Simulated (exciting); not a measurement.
# Electron–core-hole interaction in the O K spectrum of AlBiO3

How far do the exchange and direct terms reshape the O K edge of AlBiO3?

Method: X-ray absorption, core-level Bethe-Salpeter equation, exchange and statically screened direct term, Tamm-Dancoff, all-electron LAPW+lo LDA, in exciting sodium.

## Step 1: Starting point

It takes space group Pm-3m (No. 221, cubic). The conventional cell has a = 3.787 Å, b = 3.787 Å, c = 3.787 Å, α = 90.00°, β = 90.00°, γ = 90.00°. Nearest to Bi lie 12 O at 2.68 Å. Nearest to Al lie 6 O at 1.89 Å. Nearest to O lie 2 Al at 1.89 Å and 4 Bi at 2.68 Å. Farther neighbours and most contacts between anions are not listed.

Coordinates:

```xyz
5
Lattice="3.7872 0.0000 0.0000 0.0000 3.7872 0.0000 0.0000 0.0000 3.7872" Properties=species:S:1:pos:R:3 pbc="T T T"
Bi    0.0000    0.0000    0.0000
Al    1.8936    1.8936    1.8936
O     0.0000    1.8936    1.8936
O     1.8936    1.8936    0.0000
O     1.8936    0.0000    1.8936
```

Differences between curves are given as r.m.s. difference over r.m.s. height.

## Step 2: Ground state

The species files are the program's own, with muffin-tin radii set in the input.

Input file input.xml:

```
<input>
  <title>AlBiO3</title>
  <structure speciespath="." autormt="false" epslat="1.0e-5">
    <crystal>
      <basevect>7.1567594395 0.0000000000 0.0000000000</basevect>
      <basevect>0.0000000000 7.1567594395 0.0000000000</basevect>
      <basevect>0.0000000000 0.0000000000 7.1567594395</basevect>
    </crystal>
    <species speciesfile="Bi.xml" rmt="2.115">
      <atom coord="0.0000000000 0.0000000000 0.0000000000"/>
    </species>
    <species speciesfile="Al.xml" rmt="2.012">
      <atom coord="0.5000000000 0.5000000000 0.5000000000"/>
    </species>
    <species speciesfile="O.xml" rmt="1.459">
      <atom coord="0.0000000000 0.5000000000 0.5000000000"/>
      <atom coord="0.5000000000 0.5000000000 0.0000000000"/>
      <atom coord="0.5000000000 0.0000000000 0.5000000000"/>
    </species>
  </structure>
  <groundstate do="fromscratch" xctype="LDA_PW" ngridk="4 4 4" rgkmax="7" gmaxvr="14" nempty="8" swidth="0.001" maxscl="100" epsengy="1e-5"/>
</input>
```

Command:

```bash
$ OMP_NUM_THREADS=1 mpirun -n 4 exciting
```

Numbers of over 12 decimals in the logs are rounded to 6 here.

The log of the run:

```text
EXCITING SODIUM started
********************************************************************************
* Ground-state run starting from atomic densities                              *
********************************************************************************
+ Starting initialization                                                      +
[... lattice and species ...]
 Spin treatment                             :    spin-unpolarised
 Number of Bravais lattice symmetries       :      48
[...]
+ Self-consistent loop stopped                                                 +
 STATE.OUT is written
********************************************************************************
* Groundstate module stopped                                                   *
********************************************************************************
 Total time spent (seconds)                 :        96.41
- CAUTION! Warnings have been written in file WARNING.OUT !                    -
| EXCITING SODIUM stopped                                                      =
[key lines of the parts left out:]
Total energy                               :    -22036.58023694
Fermi energy                               :         0.31975967
```

It took 98 s on 4 MPI ranks of Intel Xeon at 2.50GHz (Skylake/Cascade Lake), shared host.

The warnings file holds hints only, no warning.

The mesh shows a gap of 1.40 eV. Core levels (Dirac, from the valence top):

| atom | level | energy (eV) |
| --- | --- | --- |
| O | 1s1/2 | -500.3 |

## Step 3: A richer basis for the empty states

Each species file gets more local orbitals, built from u and its energy derivative at 0.15 Ha and u at 0.9 Ha.

input.xml is that of step 2.

Input file SPECIES.xml, added lines:

```
<lo l="L">  <!-- L = 0, 1, 2, and 3 from Cs on -->
  <wf matchingOrder="0" trialEnergy="0.1500" searchE="false"/>
  <wf matchingOrder="1" trialEnergy="0.1500" searchE="false"/>
  <wf matchingOrder="0" trialEnergy="0.9000" searchE="false"/>
</lo>
```

Command:

```bash
$ OMP_NUM_THREADS=1 mpirun -n 4 exciting
```

The log of the run:

```text
EXCITING SODIUM started
********************************************************************************
* Ground-state run starting from atomic densities                              *
********************************************************************************
+ Starting initialization                                                      +
[... lattice and species ...]
 Spin treatment                             :    spin-unpolarised
 Number of Bravais lattice symmetries       :      48
[...]
+ Self-consistent loop stopped                                                 +
 STATE.OUT is written
********************************************************************************
* Groundstate module stopped                                                   *
********************************************************************************
 Total time spent (seconds)                 :       209.48
- CAUTION! Warnings have been written in file WARNING.OUT !                    -
| EXCITING SODIUM stopped                                                      =
[key lines of the parts left out:]
Total energy                               :    -22050.86986594
Fermi energy                               :         0.18068934
```

The job ended after 3.5 min (4 MPI ranks).

Against the first ground state the total energy moves by -77768 meV an atom and the gap by -1.40 eV. That is too much for a mere gain of freedom: a spurious state has entered, so the shipped basis is kept.

## Step 4: Screening, kernels and BSE for O atom 3

The absorber has 2 Al at 1.89 Å (linear, site symmetry 4/mmm).

Changes to input.xml since step 3:

```diff
@@ -20,3 +20,20 @@
   </structure>
-  <groundstate do="fromscratch" xctype="LDA_PW" ngridk="4 4 4" rgkmax="7" gmaxvr="14" nempty="8" swidth="0.001" maxscl="100" epsengy="1e-5"/>
+  <groundstate do="skip" xctype="LDA_PW" ngridk="4 4 4" rgkmax="7" gmaxvr="14" nempty="8" swidth="0.001" maxscl="100" epsengy="1e-5"/>
+  <xs xstype="BSE" ngridk="4 4 4" ngridq="4 4 4" vkloff="0.097 0.273 0.493" rgkmax="7" nempty="25" gqmax="3" lmaxapwwf="5" lmaxemat="2" broad="0.01654" tevout="true">
+    <energywindow intv="17.996 19.613" points="439"/>
+    <screening screentype="full" nempty="44"/>
+    <BSE xas="true" xasspecies="3" xasatom="1" xasedge="K" bsetype="singlet" nstlxas="1 21"/>
+    <qpointset>
+      <qpoint>0 0 0</qpoint>
+    </qpointset>
+    <plan>
+      <doonly task="xsgeneigvec"/>
+      <doonly task="writepmatxs"/>
+      <doonly task="scrgeneigvec"/>
+      <doonly task="scrwritepmat"/>
+      <doonly task="screen"/>
+      <doonly task="scrcoulint"/>
+      <doonly task="exccoulint"/>
+    </plan>
+  </xs>
 </input>
```

Input file input.xml for the last start (plan only):

```
  <plan>
    <doonly task="bse"/>
  </plan>
```

Command:

```bash
$ OMP_NUM_THREADS=1 mpirun -n 4 exciting
$ OMP_NUM_THREADS=4 exciting
```

The log of the run:

```text
| EXCITING SODIUM started for task xsgeneigvec ( 301)                          =
One-shot GS runs for BSE calculations
One-shot GS runs for k+qmt/2 grids
Info(xsgeneigvec): Generating eigenvectors for Q-point      1
Info(xsgeneigvec): Generation of eigenvectors finished
| EXCITING SODIUM started for task writepmatxs ( 320)                          =
Info(writepmatxs): Momentum matrix elements finished
| EXCITING SODIUM started for task scrgeneigvec ( 401)                         =
One-shot GS runs for BSE calculations
One-shot GS runs for k+qmt/2 grids
[...]
Info(setup_bse_block): Setting up RR part of hamiltonian
Info(setup_bse_block): Singlet spin state
Info(bse): Diagonalizing RR Hamiltonian (TDA)
Info(bse): Invoking Lapack routine ZHEEVR
      2688 eigen solutions found in the interval:
         i1=       1 i2=    2688
Info(bse): Writing excition energies and oscillator strengths to text file.
Info(makespectrum_dist): Making spectrum using formula for coupling with time reversed AR basis.
Info(makespectrum_dist): Using formalism for vanishing momentum transfer.
Info(writederived): Writing quantities derived from the macroscopic dielectric function.
Info(bselauncher): Spectrum finished for iqmt=  1
Info(bselauncher): All done for BSE type singlet
```

The job ended after 29 min (4 MPI ranks).

Wall time by task: xsgeneigvec 28 s, writepmatxs 15 s, scrgeneigvec 22 s, scrwritepmat 12 s, screen 7.2 min, scrcoulint 13 min, exccoulint 7 min, bse 24 s.

The O K spectrum of O atom 3 (energy from the Kohn–Sham onset, core level to the lowest empty state found on the meshes used, 501.68 eV; the ground-state mesh sets it, and the shifted mesh has its lowest transition 0.72 eV above it; Im ε scaled to the maximum of the singlet run; cut below the end of the band set):

| E (eV) | Im ε |
| --- | --- |
| -3.0 | 0.02 |
| -2.5 | 0.03 |
| -2.0 | 0.04 |
| -1.5 | 0.05 |
| -1.0 | 0.07 |
| -0.5 | 0.12 |
| 0.0 | 0.23 |
| 0.5 | 0.50 |
| 1.0 | 0.84 |
| 1.5 | 1.00 |
| 2.0 | 0.97 |
| 2.5 | 0.74 |
| 3.0 | 0.49 |
| 3.5 | 0.30 |
| 4.0 | 0.19 |
| 4.5 | 0.12 |
| 5.0 | 0.10 |
| 5.5 | 0.10 |
| 6.0 | 0.14 |
| 6.5 | 0.27 |
| 7.0 | 0.38 |
| 7.5 | 0.40 |
| 8.0 | 0.55 |
| 8.5 | 0.49 |
| 9.0 | 0.53 |
| 9.5 | 0.66 |
| 10.0 | 0.78 |
| 10.5 | 0.80 |
| 11.0 | 0.77 |
| 11.5 | 0.66 |
| 12.0 | 0.56 |
| 12.5 | 0.46 |
| 13.0 | 0.47 |
| 13.5 | 0.52 |
| 14.0 | 0.50 |
| 14.5 | 0.42 |
| 15.0 | 0.30 |
| 15.5 | 0.25 |
| 16.0 | 0.22 |
| 16.5 | 0.20 |
| 17.0 | 0.19 |
| 17.5 | 0.21 |
| 18.0 | 0.27 |

Maxima (height): 1.4 eV (1.00), 8.1 eV (0.56), 10.6 eV (0.80) and 13.7 eV (0.53).

The Hamiltonian has 2688 rows. The lowest groups of eigenvalues and the brightest ones, on the scale above (the program counts from the shifted mesh's onset, 0.72 eV higher). Core spinors bring spin-forbidden partners, so dark means forbidden by spin or by symmetry, and the shifted mesh splits states that symmetry would keep together:

| energy (eV) | states within 10 meV | relative strength |
| --- | --- | --- |
| 0.389 | 2 | 0.063 |
| 0.403 | 2 | 0.027 |
| 0.440 | 2 | 0.64 |
| 0.462 | 2 | 0.020 |
| 0.573 | 2 | 0.043 |
| 0.648 | 2 | 0.19 |
| 0.841 | 1 | 1.00 |
| 1.952 | 2 | 0.77 |
| 1.967 | 2 | 0.87 |
| 6.645 | 2 | 0.67 |
| 6.955 | 1 | 0.90 |
| 7.984 | 2 | 0.72 |
| 9.310 | 2 | 0.65 |

## Step 5: Independent particles

Changes to input.xml since step 4:

```diff
@@ -24,3 +24,3 @@
     <screening screentype="full" nempty="44"/>
-    <BSE xas="true" xasspecies="3" xasatom="1" xasedge="K" bsetype="singlet" nstlxas="1 21"/>
+    <BSE xas="true" xasspecies="3" xasatom="1" xasedge="K" bsetype="IP" nstlxas="1 21"/>
     <qpointset>
@@ -29,9 +29,3 @@
     <plan>
-      <doonly task="xsgeneigvec"/>
-      <doonly task="writepmatxs"/>
-      <doonly task="scrgeneigvec"/>
-      <doonly task="scrwritepmat"/>
-      <doonly task="screen"/>
-      <doonly task="scrcoulint"/>
-      <doonly task="exccoulint"/>
+      <doonly task="bse"/>
     </plan>
```

Command:

```bash
$ OMP_NUM_THREADS=4 exciting
```

The log of the run:

```text
| EXCITING SODIUM started for task bse ( 445)                                  =
Info(bselauncher): Init time:    1.947911
Info(bselauncher): Setting up and diagonalizing BSE Hamiltonian.
Info(bselauncher): Using momentum transfer vectors from list :   1 to  1
Info(bselauncher): Distributing qmt-points over   1 processes.
Info(bselauncher): BSE type: IP
Info(bselauncher): Momentum transfer list index: iqmt=  1
Info(bselauncher): Momentum transfer: vqmtl=   0.000   0.000   0.000
Info(bse): Inspecting occupations...
Info(setranges_modxs): Number of non-reduced k-points:       64
[...]
highest unoccupied state:  42
  Opening gap with a scissor of:      0.000/H      0.000/eV
Info(select_transitions): Number of participating transitions:    2688
Info(bse): Selecting transitions...
Info(bse):bsegap (eV):   502.401102
Info(bse): IP requested, nothing much to do
Info(bse): Writing excition energies and oscillator strengths to text file.
Info(makespectrum_dist): Making spectrum using formula for coupling with time reversed AR basis.
Info(makespectrum_dist): Using formalism for vanishing momentum transfer.
Info(writederived): Writing quantities derived from the macroscopic dielectric function.
Info(bselauncher): Spectrum finished for iqmt=  1
Info(bselauncher): All done for BSE type IP
```

Elapsed: 4.5 s, on 4 threads.

Maxima (height): 3.6 eV (0.89), 12.1 eV (0.93) and 15.0 eV (0.75). The spectrum differs from the singlet run by 67 % r.m.s. Moving the earlier curve by +1.8 eV leaves 24 %. The highest maximum lies at 12.1 eV (0.93), against 1.4 eV (1.00).

## Step 6: Exchange alone

Changes to input.xml since step 5:

```diff
@@ -24,3 +24,3 @@
     <screening screentype="full" nempty="44"/>
-    <BSE xas="true" xasspecies="3" xasatom="1" xasedge="K" bsetype="IP" nstlxas="1 21"/>
+    <BSE xas="true" xasspecies="3" xasatom="1" xasedge="K" bsetype="RPA" nstlxas="1 21"/>
     <qpointset>
```

Command:

```bash
$ OMP_NUM_THREADS=4 exciting
```

The log of the run:

```text
| EXCITING SODIUM started for task bse ( 445)                                  =
Info(bselauncher): Init time:    1.816083
Info(bselauncher): Setting up and diagonalizing BSE Hamiltonian.
Info(bselauncher): Using momentum transfer vectors from list :   1 to  1
Info(bselauncher): Distributing qmt-points over   1 processes.
Info(bselauncher): BSE type: RPA
Info(bselauncher): Momentum transfer list index: iqmt=  1
Info(bselauncher): Momentum transfer: vqmtl=   0.000   0.000   0.000
Info(bse): Inspecting occupations...
Info(setranges_modxs): Number of non-reduced k-points:       64
[...]
Info(setup_bse_block): Setting up RR part of hamiltonian
Info(setup_bse_block): Using RPA approximation
Info(bse): Diagonalizing RR Hamiltonian (TDA)
Info(bse): Invoking Lapack routine ZHEEVR
      2688 eigen solutions found in the interval:
         i1=       1 i2=    2688
Info(bse): Writing excition energies and oscillator strengths to text file.
Info(makespectrum_dist): Making spectrum using formula for coupling with time reversed AR basis.
Info(makespectrum_dist): Using formalism for vanishing momentum transfer.
Info(writederived): Writing quantities derived from the macroscopic dielectric function.
Info(bselauncher): Spectrum finished for iqmt=  1
Info(bselauncher): All done for BSE type RPA
```

Run time: 24 s. Hardware: 4 threads.

Maxima (height): 3.6 eV (0.88), 12.2 eV (0.93) and 15.0 eV (0.77). Against the independent-particle run the r.m.s. difference is 4 %.

## Step 7: Direct term alone

Changes to input.xml since step 6:

```diff
@@ -24,3 +24,3 @@
     <screening screentype="full" nempty="44"/>
-    <BSE xas="true" xasspecies="3" xasatom="1" xasedge="K" bsetype="RPA" nstlxas="1 21"/>
+    <BSE xas="true" xasspecies="3" xasatom="1" xasedge="K" bsetype="triplet" nstlxas="1 21"/>
     <qpointset>
```

Command:

```bash
$ OMP_NUM_THREADS=4 exciting
```

The log of the run:

```text
| EXCITING SODIUM started for task bse ( 445)                                  =
Info(bselauncher): Init time:    1.954216
Info(bselauncher): Setting up and diagonalizing BSE Hamiltonian.
Info(bselauncher): Using momentum transfer vectors from list :   1 to  1
Info(bselauncher): Distributing qmt-points over   1 processes.
Info(bselauncher): BSE type: triplet
Info(bselauncher): Momentum transfer list index: iqmt=  1
Info(bselauncher): Momentum transfer: vqmtl=   0.000   0.000   0.000
Info(bse): Inspecting occupations...
[...]
Info(setup_bse_block): Setting up RR part of hamiltonian
Info(setup_bse_block): Triplet spin state
Info(bse): Diagonalizing RR Hamiltonian (TDA)
Info(bse): Invoking Lapack routine ZHEEVR
      2688 eigen solutions found in the interval:
         i1=       1 i2=    2688
Info(bse): Writing excition energies and oscillator strengths to text file.
Info(makespectrum_dist): Making spectrum using formula for coupling with time reversed AR basis.
Info(makespectrum_dist): Using formalism for vanishing momentum transfer.
Info(writederived): Writing quantities derived from the macroscopic dielectric function.
Info(bselauncher): Spectrum finished for iqmt=  1
Info(bselauncher): All done for BSE type triplet
```

Elapsed: 26 s, on 4 threads.

Maxima (height): 1.3 eV (1.04), 8.1 eV (0.57), 10.2 eV (0.79) and 13.6 eV (0.51). Against the singlet run the r.m.s. difference is 4 %.

## Step 8: Another input

In this try the input is made faulty on purpose, to show what that does.

Changes to input.xml since step 7:

```diff
@@ -21,6 +21,6 @@
   <groundstate do="skip" xctype="LDA_PW" ngridk="4 4 4" rgkmax="7" gmaxvr="14" nempty="8" swidth="0.001" maxscl="100" epsengy="1e-5"/>
-  <xs xstype="BSE" ngridk="4 4 4" ngridq="4 4 4" vkloff="0.097 0.273 0.493" rgkmax="7" nempty="25" gqmax="3" lmaxapwwf="5" lmaxemat="2" broad="0.01654" tevout="true">
+  <xs xstype="BSE" ngridk="4 4 4" ngridq="4 4 4" vkloff="0.097 0.273 0.493" rgkmax="7" nempty="7" gqmax="3" lmaxapwwf="5" lmaxemat="2" broad="0.01654" tevout="true">
     <energywindow intv="17.996 19.613" points="439"/>
     <screening screentype="full" nempty="44"/>
-    <BSE xas="true" xasspecies="3" xasatom="1" xasedge="K" bsetype="triplet" nstlxas="1 21"/>
+    <BSE xas="true" xasspecies="3" xasatom="1" xasedge="K" bsetype="singlet" nstlxas="1 3"/>
     <qpointset>
@@ -29,3 +29,5 @@
     <plan>
-      <doonly task="bse"/>
+      <doonly task="writepmatxs"/>
+      <doonly task="scrcoulint"/>
+      <doonly task="exccoulint"/>
     </plan>
```

Input file input.xml for the last start (plan only):

```
  <plan>
    <doonly task="bse"/>
  </plan>
```

Command:

```bash
$ OMP_NUM_THREADS=1 mpirun -n 4 exciting
$ OMP_NUM_THREADS=4 exciting
```

The log of the run:

```text
| EXCITING SODIUM started for task writepmatxs ( 320)                          =
Info(writepmatxs): Momentum matrix elements finished
| EXCITING SODIUM started for task scrcoulint ( 440)                           =
Info(scrcoulintlauncher): Setting up screened Coulomb interaction matrix W.
Info(scrcoulintlauncher): Using momentum transfer vectors from list :   1 to  1
Info(scrcoulintlauncher): Calculating screened Coulomb interaction matrix W
Info(scrcoulintlauncher): Momentum transfer list index: iqmt=  1
[...]
Info(setup_bse_block): Setting up RR part of hamiltonian
Info(setup_bse_block): Singlet spin state
Info(bse): Diagonalizing RR Hamiltonian (TDA)
Info(bse): Invoking Lapack routine ZHEEVR
       384 eigen solutions found in the interval:
         i1=       1 i2=     384
Info(bse): Writing excition energies and oscillator strengths to text file.
Info(makespectrum_dist): Making spectrum using formula for coupling with time reversed AR basis.
Info(makespectrum_dist): Using formalism for vanishing momentum transfer.
Info(writederived): Writing quantities derived from the macroscopic dielectric function.
Info(bselauncher): Spectrum finished for iqmt=  1
Info(bselauncher): All done for BSE type singlet
```

Elapsed: 4.3 min, on 4 MPI ranks.

The input has a fault: far too few conduction bands in the BSE. The spectrum differs from the singlet run by 78 % r.m.s. The highest maximum lies at 1.9 eV (0.80), against 1.4 eV (1.00). Transitions to the missing bands are absent and can't mix into the lines that are left.

| E (eV) | first run | this run |
| --- | --- | --- |
| -3.0 | 0.02 | 0.02 |
| -2.0 | 0.04 | 0.03 |
| -1.0 | 0.07 | 0.05 |
| 0.0 | 0.23 | 0.17 |
| 1.0 | 0.84 | 0.61 |
| 2.0 | 0.97 | 0.79 |
| 3.0 | 0.49 | 0.41 |
| 4.0 | 0.19 | 0.14 |
| 5.0 | 0.10 | 0.05 |
| 6.0 | 0.14 | 0.02 |
| 7.0 | 0.38 | 0.01 |
| 8.0 | 0.55 | 0.01 |
| 9.0 | 0.53 | 0.01 |
| 10.0 | 0.78 | 0.01 |
| 11.0 | 0.77 | 0.00 |
| 12.0 | 0.56 | 0.00 |
| 13.0 | 0.47 | 0.00 |
| 14.0 | 0.50 | 0.00 |
| 15.0 | 0.30 | 0.00 |
| 16.0 | 0.22 | 0.00 |
| 17.0 | 0.19 | 0.00 |
| 18.0 | 0.27 | 0.00 |

[end of part 1 of 2]

[Banner, clock and machine lines of the logs are left out without a mark of their own.]

[Logs are printed without paths, hosts, clocks, repeated set-up lines and the standing remarks that a program may print on its own settings, such as how far it seeks lower states.]

[Hosts, paths, dates, database ids (printed as entryN), source tags and the programs' standing remarks are cut or masked in the printed files.]
